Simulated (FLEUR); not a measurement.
# Fe3RhN: parallel and opposed starts, part 3 of 3

Does Fe3RhN prefer parallel or opposed moments?

FLEUR MaX-R8.1; PBE; all-electron FLAPW, Dirac cores, scalar-relativistic bands.

So far, largest spin moment in the muffin-tin sphere (μB): step 2 (run 1 (ferro +++)) 2.59; step 3 (ferrimagnetic, start moments [2.8, 2.8, -2.8, 0.0, 0.0] μB) 2.54.

**6. Spin–orbit coupling, moments along [001]**

Level of this step: PBE; all-electron FLAPW, Dirac cores, scalar-relativistic bands with spin-orbit coupling (FLEUR).

Spin–orbit coupling ties the spins to the lattice and lets orbital moments form.

A new self-consistent run of the start ferro +++, with the moments along z.

inp.xml

```
<?xml version="1.0" encoding="UTF-8" standalone="no"?>
<fleurInput fleurInputVersion="0.39">
   <comment>
      Fe3RhN
   </comment>
   <calculationSetup>
      <cutoffs Kmax="3.96" Gmax="13.9" GmaxXC="13.9" numbands="168"/>
      <scfLoop itmax="90" minDistance="0.00002" maxIterBroyd="15" imix="Anderson" alpha="0.05" precondParam="0.0" spinf="2.0" sdNocoIR="T"/>
      <coreElectrons ctail="T" frcor="F" kcrel="0" coretail_lmax="0"/>
      <xcFunctional name="pbe" relativisticCorrections="F"/>
      <magnetism jspins="2"/>
      <soc l_soc="T" theta="0.0" phi="0.0" spav="F"/>
      <expertModes spex="0" secvar="F"/>
      <geometryOptimization l_f="F" forcealpha="1.0" forcemix="BFGS" epsdisp="0.00001" epsforce="0.00001"/>
      <ldaU l_linMix="F" mixParam="0.05" spinf="1.0"/>
   </calculationSetup>
   <cell>
      <bzIntegration valenceElectrons="68.0" mode="hist" fermiSmearingEnergy="0.00293995">
         <kPointListSelection listName="default-1"/>
         <xi:include xmlns:xi="http://www.w3.org/2001/XInclude" href="kpts.xml"> </xi:include>
      </bzIntegration>
      <xi:include xmlns:xi="http://www.w3.org/2001/XInclude" href="sym.xml"> </xi:include>
      <bulkLattice scale="1.0">
         <bravaisMatrix>
            <row-1>    7.2554821412205959     0.0000000000000000     0.0000000000000000</row-1>
            <row-2>    0.0000000000000000     7.2554821412205959     0.0000000000000000</row-2>
            <row-3>    0.0000000000000000     0.0000000000000000     7.2554821412205959</row-3>
         </bravaisMatrix>
      </bulkLattice>
   </cell>
   <atomSpecies>
      <species name="Iron (Fe) 2.800" element="Fe" atomicNumber="26">
         <mtSphere radius="2.26" gridPoints="747" logIncrement="0.016"/>
         <atomicCutoffs lmax="8" lnonsphr="6"/>
         <electronConfig flipSpins="F">
            <coreConfig>(1s1/2) (2s1/2) (2p1/2) (2p3/2)</coreConfig>
            <valenceConfig>(3s1/2) (3p1/2) (3p3/2) (4s1/2) (3d3/2) (3d5/2)</valenceConfig>
            <stateOccupation state="(3d3/2)" spinUp="1.4" spinDown="1.0"/>
            <stateOccupation state="(3d5/2)" spinUp="3.0" spinDown="0.6"/>
         </electronConfig>
         <energyParameters s="4" p="4" d="3" f="4"/>
         <lo type="SCLO" l="0" n="3" eDeriv="0"/>
         <lo type="SCLO" l="1" n="3" eDeriv="0"/>
      </species>
      <species name="Rhodium (Rh)" element="Rh" atomicNumber="45">
         <mtSphere radius="2.74" gridPoints="905" logIncrement="0.014"/>
         <atomicCutoffs lmax="10" lnonsphr="8"/>
         <electronConfig flipSpins="F">
            <coreConfig>(1s1/2) (2s1/2) (2p1/2) (2p3/2) (3s1/2) (3p1/2) (3p3/2) (4s1/2) (3d3/2) (3d5/2)</coreConfig>
            <valenceConfig>(4p1/2) (4p3/2) (5s1/2) (4d3/2) (4d5/2)</valenceConfig>
            <stateOccupation state="(5s1/2)" spinUp="0.500000" spinDown="0.500000"/>
            <stateOccupation state="(4d3/2)" spinUp="1.600000" spinDown="1.600000"/>
            <stateOccupation state="(4d5/2)" spinUp="2.400000" spinDown="2.400000"/>
         </electronConfig>
         <energyParameters s="5" p="5" d="4" f="4"/>
         <lo type="SCLO" l="1" n="4" eDeriv="0"/>
      </species>
      <species name="Nitrogen (N)" element="N" atomicNumber="7">
         <mtSphere radius="1.28" gridPoints="423" logIncrement="0.024"/>
         <atomicCutoffs lmax="6" lnonsphr="4"/>
         <electronConfig flipSpins="F">
            <coreConfig>(1s1/2)</coreConfig>
            <valenceConfig>(2s1/2) (2p1/2) (2p3/2)</valenceConfig>
            <stateOccupation state="(2p1/2)" spinUp="0.500000" spinDown="0.500000"/>
            <stateOccupation state="(2p3/2)" spinUp="1.000000" spinDown="1.000000"/>
         </electronConfig>
         <energyParameters s="2" p="2" d="3" f="4"/>
      </species>
   </atomSpecies>
   <atomGroups>
      <atomGroup species="Iron (Fe) 2.800">
         <relPos label="                   1">.0000000000 1.000/2.000 1.000/2.000</relPos>
         <relPos label="                   3">1.000/2.000 .0000000000 1.000/2.000</relPos>
         <force calculate="T" relaxXYZ="TTT"/>
      </atomGroup>
      <atomGroup species="Iron (Fe) 2.800">
         <relPos label="                   2">1.000/2.000 1.000/2.000 .0000000000</relPos>
         <force calculate="T" relaxXYZ="TTT"/>
      </atomGroup>
      <atomGroup species="Rhodium (Rh)">
         <relPos label="                   4">.0000000000 .0000000000 .0000000000</relPos>
         <force calculate="T" relaxXYZ="TTT"/>
      </atomGroup>
      <atomGroup species="Nitrogen (N)">
         <relPos label="                   5">1.000/2.000 1.000/2.000 1.000/2.000</relPos>
         <force calculate="T" relaxXYZ="TTT"/>
      </atomGroup>
   </atomGroups>
   <output dos="F" band="F" slice="F">
      <bandDOS minEnergy="-.5*Htr" maxEnergy="0.5*Htr" sigma="0.015" storeEVData="T"/>
      <plotting iplot="0" polar="F">
         <plot TwoD="T" vec1="  1.0  0.0  0.0" vec2="  0.0  1.0  0.0" vec3="  0.0  0.0  1.0" zero="  0.0  0.0  0.0" file="plot"/>
      </plotting>
      <moessbauerParams electricFieldGradient="F" isomerShift="F" coreHyperfine="F" valenceHyperfine="F"/>
   </output>
</fleurInput>
```

crystal.txt

```
Fe3RhN
&input film=F cartesian=F /
3.83943580330  0.00000000000  0.00000000000
0.00000000000  3.83943580330  0.00000000000
0.00000000000  0.00000000000  3.83943580330
1.8897261246
1.0 1.0 1.0

5
26 0.00000000000  0.50000000000  0.50000000000 : 2.800
26 0.50000000000  0.50000000000  0.00000000000 : 2.800
26 0.50000000000  0.00000000000  0.50000000000 : 2.800
45 0.00000000000  0.00000000000  0.00000000000
7 0.50000000000  0.50000000000  0.50000000000

&soc 0.0000000 0.0000000 /
&kpt div1=8 div2=8 div3=8 gamma=T /
```

On the command line:

```
$ OMP_NUM_THREADS=1 inpgen -f crystal.txt > inpgen.log  # inp.xml is then edited as shown
$ OMP_NUM_THREADS=1 mpirun -n 4 fleur_MPI > fleur.log
```

Output:

```text
[banner, memory and clock lines left out]
Welcome to FLEUR        (www.flapw.de)
      MaX-Release 8.1          (www.max-centre.eu)

 ========== k-point set info ==========
 Selected k-point list: default-1
 k-point list type: mesh
 0 x 0 x 0
 Number of k points: 92

 [... set-up left out ...]
 Iteration:     1   Distance:      44.32996451 me/bohr^3
 Iteration:     2   Distance:      20.22108079 me/bohr^3
 Iteration:     3   Distance:      17.29643790 me/bohr^3
 Iteration:     4   Distance:       8.60311576 me/bohr^3
 Iteration:     5   Distance:       7.33213987 me/bohr^3
 Iteration:     6   Distance:       5.22248526 me/bohr^3
 Iteration:     7   Distance:       2.82587921 me/bohr^3
 Iteration:     8   Distance:       1.93943199 me/bohr^3
 Iteration:     9   Distance:       1.75070863 me/bohr^3
 Iteration:    10   Distance:       2.43686844 me/bohr^3
 Iteration:    11   Distance:       0.96011912 me/bohr^3
 Iteration:    12   Distance:       0.63202235 me/bohr^3
 Iteration:    13   Distance:       0.32445997 me/bohr^3
 Iteration:    14   Distance:       0.23687668 me/bohr^3
[... lines left out ...]
 Iteration:    22   Distance:       0.00114837 me/bohr^3
 Iteration:    23   Distance:       0.00051795 me/bohr^3
 Iteration:    24   Distance:       0.00039521 me/bohr^3
 Iteration:    25   Distance:       0.00008481 me/bohr^3
 Iteration:    26   Distance:       0.00005520 me/bohr^3
 Iteration:    27   Distance:       0.00003057 me/bohr^3
 Iteration:    28   Distance:       0.00000813 me/bohr^3

 ********************************************************************
 Run finished successfully
 Stop message:
   all done
 ********************************************************************

--- out.xml (last complete iteration) ---
<iteration numberForCurrentRun="   28" overallNumber="   28">
         [... left out ...]
         <bandgap value="0.0000000000" units="eV"/>
         <sumValenceSingleParticleEnergies value="-41.4609991001" units="Htr"/>
         <FermiEnergy value="0.4167518288" units="Htr"/>
         [... left out ...]
         <magneticMomentsInMTSpheres units="muBohr">
            <globalMagMoment atomType="1" vec="0.00000   0.00000   2.58766"/>
            <globalMagMoment atomType="2" vec="0.00000   0.00000   2.58777"/>
            <globalMagMoment atomType="3" vec="0.00000   0.00000   0.89568"/>
            <globalMagMoment atomType="4" vec="0.00000   0.00000   0.01710"/>
         </magneticMomentsInMTSpheres>
         <orbitalMomentsInMTSpheres units="muBohr">
            <globalMagMoment atomType="1" vec="0.00000   0.00000   0.05284"/>
            <globalMagMoment atomType="2" vec="0.00000   0.00000   0.07848"/>
            <globalMagMoment atomType="3" vec="0.00000   0.00000   0.06947"/>
            <globalMagMoment atomType="4" vec="0.00000   0.00000   0.00219"/>
         </orbitalMomentsInMTSpheres>
         [... left out ...]
         <totalEnergy value="    -8658.4308800882" units="Htr">
            <sumOfEigenvalues value="    -5081.5137408794">
               <coreElectrons value="-5040.0527417793"/>
               <valenceElectrons value="-41.4609991001"/>
            </sumOfEigenvalues>
         [... left out ...]
            <freeEnergy value="-8658.4344012890"/>
            <extrapolationTo0K value="-8658.4326406886"/>
         </totalEnergy>
         <densityConvergence units="me/bohr^3">
            <chargeDensity spin="1" distance="0.0000038504"/>
            <chargeDensity spin="2" distance="0.0000056319"/>
            <overallChargeDensity distance="0.0000081339"/>
            <spinDensity distance="0.0000051892"/>
         </densityConvergence>
      </iteration>
```

Run time: 5.9 min. Hardware: 4 MPI ranks of Intel Xeon 6975P-C (Granite Rapids), shared host; peak memory 0.87 GiB; 23 min of CPU time.

Spin moment in the muffin-tin sphere by atom:

```
atom  spin moment in the muffin-tin sphere (μB)
 Fe1                                       2.59
 Fe2                                       2.59
 Fe3                                       2.59
 Rh4                                       0.90
  N5                                       0.02
```

Read from the output:

```yaml
free_energy: -235608.0028 eV
program_s_band_gap_on_this_mesh_in_a_metal_only_a_level_spacing: 0 eV
magnetization: 8.588 μB
final_state: ferromagnetic
orbital_moment_along_the_spin: 0.07848 μB
```

Orbital moment in the sphere, along the spin axis by atom:

```
atom  orbital moment in the sphere, along the spin axis (μB)
 Fe1                                                  0.0528
 Fe2                                                  0.0785
 Fe3                                                  0.0528
 Rh4                                                  0.0695
  N5                                                  0.0022
```

**7. Summary of results**

| Property | Result |
| --- | --- |
| lowest state found | ferromagnetic (typed ferro +++) |
| largest site spin moment | 2.59 μB |
| next finished state | ferrimagnetic, 91.1 meV a seeded atom higher |
| energy gained by spin polarisation | 368 meV a seeded atom |
| orbital moment on the atom of largest spin, along its spin (spin–orbit run) | 0.0785 μB |

**Reading.** The lowest state found is ferromagnetic, reached from the start ferro +++, with moments up to 2.59 μB. The next finished state costs 91 meV a seeded atom. Forming the largest moments gains far more than ordering them, so they should outlast the ordering temperature. The orbital moment is parallel to the spin. Only 3 starts were tried; other patterns of signs, canted and longer-period orders were not.

[Logs and program files are shortened in this print: banners, set-up blocks, solver, clock and traceback lines can be left out without a mark of their own.]

[Logs are printed without paths, hosts, clocks, repeated set-up lines and the standing remarks that a program may print on its own settings, such as how far it seeks lower states.]

[Hosts, paths, dates, database ids (printed as entryN), source tags and the programs' standing remarks are cut or masked in the printed files.]

[Where a cell is said to come from a database of computed structures, the database is the Materials Project.]
